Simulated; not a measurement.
# Li with random displacements of 0.08 Å: unfolded bands

Wanted: the spectral function A(k,E) of Li with random displacements of 0.08 Å along the parent's path.

Method: DFT, r2SCAN, plane-wave PAW, default files, scalar-relativistic.

The cell holds 27 atoms: 27 Li. Its edges and angles: a = 9.117 Å, b = 9.117 Å, c = 9.117 Å, α = 109.5°, β = 109.5°, γ = 109.5°. It derives from Li. How the cell was made: thermal; rms displacement (Å): 0.08.

- least gap of the main run, on its meshes and path: under 0.05 eV or none
- weight of the stored levels near the edges (6 eV each way at most) held by levels of under half a state: 32 %, in 2.5 levels a point
- strongest listed peak within 13 eV of the zero, at 1486.7 eV: 1.1 eV binding, mostly Li 2s
- strongest listed peak within 13 eV of the zero, at 21.2 eV: 1.1 eV binding, mostly Li 2s

What this shows: In Li with random displacements of 0.08 Å, 54 % of the unfolded weight of the stored levels near the edges (6 eV each way at most) lies in levels of weight 0.8 or more, which follow one band of the small cell, and 32 % in levels under 0.5; close or degenerate levels can share a band's weight without a visible splitting, and the cell has no clear gap on its mesh. Point labels of the unfolded spectra are those of the small cell's ideal zone; band tables of other cells use their own zones, and a strained cell shifts the points a little. One cell of 27 atoms and one direction of each star were sampled; over many such cells the split levels would merge into broadened bands.

Q: Write an input and a launch command for the first run that leads to these results.

One input that does so (others would too):

File input.yaml:

```yaml
crystal:
  lattice:
    - [-5.26395, 5.26395, 5.26395]
    - [5.26395, -5.26395, 5.26395]
    - [5.26395, 5.26395, -5.26395]
  atoms:
    - { symbol: Li, position: [0.9906220658, 0.010788208, 0.9977417058] }
    - { symbol: Li, position: [0.997068268, 0.9965632119, 0.3288565497] }
    - { symbol: Li, position: [0.9951866015, 0.9873420489, 0.6567870458] }
    - { symbol: Li, position: [0.999443509, 0.3463649402, 0.0155692408] }
    - { symbol: Li, position: [0.9924399875, 0.3274701103, 0.3291684145] }
    - { symbol: Li, position: [0.0010678089, 0.3305722278, 0.6670665356] }
    - { symbol: Li, position: [0.9992298594, 0.670974979, 0.0033253084] }
    - { symbol: Li, position: [0.0001749475, 0.6712319543, 0.3425066492] }
    - { symbol: Li, position: [0.0108610145, 0.6743541369, 0.668235908] }
    - { symbol: Li, position: [0.3366621442, 0.0032144732, 0.9977485802] }
    - { symbol: Li, position: [0.3359253743, 0.9999827979, 0.3281644191] }
    - { symbol: Li, position: [0.3366747186, 0.0054859956, 0.6696142816] }
    - { symbol: Li, position: [0.3336038572, 0.3167154594, 0.9920729604] }
    - { symbol: Li, position: [0.3376195884, 0.3290861931, 0.3272255847] }
    - { symbol: Li, position: [0.3287255386, 0.3314966636, 0.6599929725] }
    - { symbol: Li, position: [0.3427790057, 0.6697142833, 0.0059352297] }
    - { symbol: Li, position: [0.3373086214, 0.666615304, 0.3390606008] }
    - { symbol: Li, position: [0.3384514285, 0.665160272, 0.6651669401] }
    - { symbol: Li, position: [0.6642376719, 6.28466e-05, 0.995623163] }
    - { symbol: Li, position: [0.671850115, 0.9912145143, 0.3254198325] }
    - { symbol: Li, position: [0.6627061372, 0.9885803033, 0.65974584] }
    - { symbol: Li, position: [0.6537302924, 0.3326433428, 0.9943977792] }
    - { symbol: Li, position: [0.6622724264, 0.3269787989, 0.3415197686] }
    - { symbol: Li, position: [0.6654330029, 0.3284755779, 0.6659207557] }
    - { symbol: Li, position: [0.6629959181, 0.6752005295, 0.0017523078] }
    - { symbol: Li, position: [0.6727399215, 0.6619721118, 0.3349020099] }
    - { symbol: Li, position: [0.6665071507, 0.6724120364, 0.6574955043] }
kpoints:
  mp_grid: { grid: [4, 4, 4] }
scf:
  occupations: { method: fermi_dirac, width: 0.05 }
  n_extra_bands: 28
hamiltonian:
  xc: r2scan
  pseudopotentials: { kind: paw }
output:
  forces: true
  stress: true
  dos:
    projected:
      site_lists:
        Li: [0, 1, 2, 3, 4, 5, 6, 7, 8, 9, 10, 11, 12, 13, 14, 15, 16, 17, 18, 19, 20, 21, 22, 23, 24, 25, 26]
    de: 0.05
    e_range: [-30, 12]
    method: { smearing: { sigma: 0.1, scheme: gaussian } }
  eigenstates:
    kpoints:
      - [0.0, 0.0, 0.0]
      - [0.15, -0.15, 0.15]
      - [0.3, -0.3, 0.3]
      - [0.45, -0.45, 0.45]
      - [-0.4, 0.4, -0.4]
      - [-0.25, 0.25, -0.25]
      # [... 26 more points ...]
      - [0.375, 0.375, 0.125]
      - [0.1875, 0.1875, 0.3125]
    e_range: [-9.0, 4.0]
    unfold: { supercell_matrix: [[3, 0, 0], [0, 3, 0], [0, 0, 3]] }
  write_density: true
  write_potential: true
  elf: true
  volumetric_format: npy
```

Run with:

```
$ dft run input.yaml --threads 4 --pin off --max-ram 6144MiB --backend cpu --events-out ev --progress --plain --runs-dir out
```

Run time: 5.7 min on 4 threads of Arm Neoverse N1, shared host (SCF, states at listed k-points and DOS, r2SCAN, Li, 27 atoms, k-mesh 4×4×4, cutoff 500 eV).

[Logs are printed without paths, hosts, clocks, repeated set-up lines and the standing remarks that a program may print on its own settings, such as how far it seeks lower states.]

[Hosts, paths, dates, database ids (printed as entryN), source tags and the programs' standing remarks are cut or masked in the printed files.]

[Maps of the electrostatic potential energy from the program leave out the sawtooth potential of an applied field or a dipole correction, so their vacuum need not be flat; work functions include it.]
